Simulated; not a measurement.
## hypothetical LuNiN2: parallel and opposed starts: cost of one run

PBE with U = 6 eV on Ni d; plane-wave spin-polarised DFT, collinear, default PAW files, self-consistent single point. The cell holds 4 atoms.

The same order again, its shells started from the orbital state of the lowest run.

Contents of input.yaml:

```yaml
crystal:
  lattice:
    - [3.48435978, 0.0, 0.0]
    - [0.0, 2.07328764, 3.35341646]
    - [0.0, -2.07328764, 3.35341646]
  atoms:
    - { symbol: Lu, position: [0.0, 0.04012239, 0.04012239] }
    - { symbol: Ni, position: [0.5, 0.39386275, 0.39386275], spin: 2.0 }
    - { symbol: "N", position: [0.5, 0.85254586, 0.49846883] }
    - { symbol: "N", position: [0.5, 0.49846883, 0.85254586] }
magnetization:
  spin_polarized: true
kpoints:
  mp_grid: { grid: [10, 10, 10] }
hamiltonian:
  xc: pbe
  hubbard:
    occupation_matrices:
      a1_more:
        matrix:
          - [0.9365, 0.0, 0.0, 0.0205, 0.0]
          - [0.0, 0.9758, 0.0, 0.0, 0.0]
          - [0.0, 0.0, 0.9475, 0.0, 0.0]
          - [0.0205, 0.0, 0.0, 0.9417, 0.0]
          - [0.0, 0.0, 0.0, 0.0, 0.9716]
      a1_less:
        matrix:
          - [0.9088, 0.0, 0.0, 0.0402, 0.0]
          - [0.0, 0.9695, 0.0, 0.0, 0.0]
          - [0.0, 0.0, 0.2231, 0.0, 0.0]
          - [0.0402, 0.0, 0.0, 0.9134, 0.0]
          - [0.0, 0.0, 0.0, 0.0, 0.9646]
    sites:
      - { site: 1, l: d, u_eff: 6.0, starting_ns: [{ spin: up, occupation_matrix: a1_more }, { spin: down, occupation_matrix: a1_less }] }
scf:
  occupations: { method: fermi_dirac, width: 0.1 }
  lower_state_search: "off"
checkpoint:
  write: ground.run
  compress: false
  write_wavefunctions: false
  write_every: 100000
```

Started as:

```console
dft run input.yaml --threads 2 --pin off --max-ram 5120MiB --backend cpu --events-out ev --progress --plain --runs-dir out
```

The cutoff in use is 420 eV. For reference, a run of the same kind (8 atoms, 93 k-points, 66 bands, 1,883 plane waves and two spins; 18 SCF cycles) took 85 s and 1.1 GiB on the same hardware.

**Question.** How long does this run take on 2 threads of Arm Neoverse V1, shared host, and how much memory does it need?

A cutoff of 420 eV is a sphere of radius 10.5 Å⁻¹, so a cell of 48 Å³ holds about V·G³/6π² = 947 plane waves. Symmetry cuts the 10×10×10 mesh from 1000 to 186 points. The run has 186 k-points, 33 bands, 951 plane waves and two spins. Taking the work of a cycle as k-points × spins × bands × plane waves, that is 0.51 times the reference, or 43 s at the reference's 18 cycles. The run needed 17 SCF cycles, which makes it about 41 s. One copy of the wavefunctions takes 0.17 GiB at 16 bytes a coefficient, against 0.34 GiB in the reference; grids, projectors and work arrays come on top. Measured: about 59 s, with a peak of 0.83 GiB. The run took longer than this simple count says.

[Logs and program files are shortened in this print: banners, set-up blocks, solver, clock and traceback lines can be left out without a mark of their own.]

[Logs are printed without paths, hosts, clocks, repeated set-up lines and the standing remarks that a program may print on its own settings, such as how far it seeks lower states.]

[Hosts, paths, dates, database ids (printed as entryN), source tags and the programs' standing remarks are cut or masked in the printed files.]

[Where a cell is said to come from a database of computed structures, the database is the Materials Project.]
